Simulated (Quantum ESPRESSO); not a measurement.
Computed results, one entry a study.

K (Im-3m): phonons by linear response. The structure is cubic, space group Im-3m (No. 229). The conventional cell has a = 5.045 Å, b = 5.045 Å, c = 5.045 Å, α = 90.00°, β = 90.00°, γ = 90.00°. Nearest to K lie 8 K at 4.37 Å. The calculation used DFT LDA, scalar-relativistic, plane waves, PseudoDojo norm-conserving pseudopotentials in Quantum ESPRESSO 7.5, with cutoff 72 Ry, 12×12×12 k-mesh, Marzari-Vanderbilt occupations, smearing width 0.02 Ry, response threshold 1.00e-18, 4×4×4 q-mesh in one of its runs. The space group after relaxation is Im-3m. The volume per atom is 64.2 Å³. The q mesh is 4×4×4. The lowest mode on the q mesh (acoustic ones at the zone centre apart) is 12.3 cm⁻¹. The zero-point energy per atom is 10.1 meV, the heat capacity at 300 K is 24.8 J/(mol atoms K) and the vibrational entropy at 300 K is 60.7 J/(mol atoms K). The imaginary modes on the q mesh are none. K (Im-3m) is dynamically stable on the 4×4×4 mesh; its spectrum reaches 84 cm⁻¹. These are harmonic frequencies at zero temperature: anharmonic shifts and linewidths and thermal expansion are left out. The database entry behind the starting cell lists a temperature near 5 K. In a metal the frequencies hang on the k mesh and the smearing, most of all near Kohn anomalies.

```
K
1.0
    -2.52249    2.52249    2.52249
     2.52249   -2.52249    2.52249
     2.52249    2.52249   -2.52249
K
1
Direct
  0.00000 0.00000 0.00000
```

Wall times in the study that this comes from, which may hold more runs than are used here (LDA, K, 1 atom), on shared hosts:

| program | run | k-mesh | cutoff | q-mesh | hardware | runs | wall time |
| --- | --- | --- | --- | --- | --- | --- | --- |
| Quantum ESPRESSO's pw.x | SCF | 6×6×6 | 72 Ry | – | 4 MPI ranks of Intel Xeon at 2.50GHz (Skylake/Cascade Lake) | 1 | 13 s |
| Quantum ESPRESSO's pw.x | cell relaxation | 10×10×10 | 86 Ry | – | 4 MPI ranks of Intel Xeon at 2.50GHz (Skylake/Cascade Lake) | 1 | 7.8 min |
| Quantum ESPRESSO's pw.x | SCF | 12×12×12 | 72 Ry | – | 4 MPI ranks of Intel Xeon at 2.50GHz (Skylake/Cascade Lake) | 1 | 66 s |
| Quantum ESPRESSO's ph.x | phonons by linear response | 12×12×12 | 72 Ry | 4×4×4 | 4 MPI ranks of Intel Xeon at 2.50GHz (Skylake/Cascade Lake) | 1 | 2.4 h |
| Quantum ESPRESSO's q2r.x | real-space force constants | 12×12×12 | 72 Ry | 4×4×4 | 1 thread of Intel Xeon at 2.50GHz (Skylake/Cascade Lake) | 1 | 0.74 s |
| Quantum ESPRESSO's matdyn.x | phonon dispersion | 12×12×12 | 72 Ry | 4×4×4 | 1 thread of Intel Xeon at 2.50GHz (Skylake/Cascade Lake) | 2 | 0.64 to 0.66 s each |
| Quantum ESPRESSO's matdyn.x | phonon density of states | 12×12×12 | 72 Ry | 4×4×4 | 1 thread of Intel Xeon at 2.50GHz (Skylake/Cascade Lake) | 1 | 2.1 s |

Each time is that of one step. Some steps read the files of earlier runs, which need not all be listed here.

[Host names and launcher messages were left out of these logs when they were recorded.]

[Logs are printed without paths, hosts, clocks, repeated set-up lines and the standing remarks that a program may print on its own settings, such as how far it seeks lower states.]

[Hosts, paths, dates, database ids (printed as entryN), source tags and the programs' standing remarks are cut or masked in the printed files.]
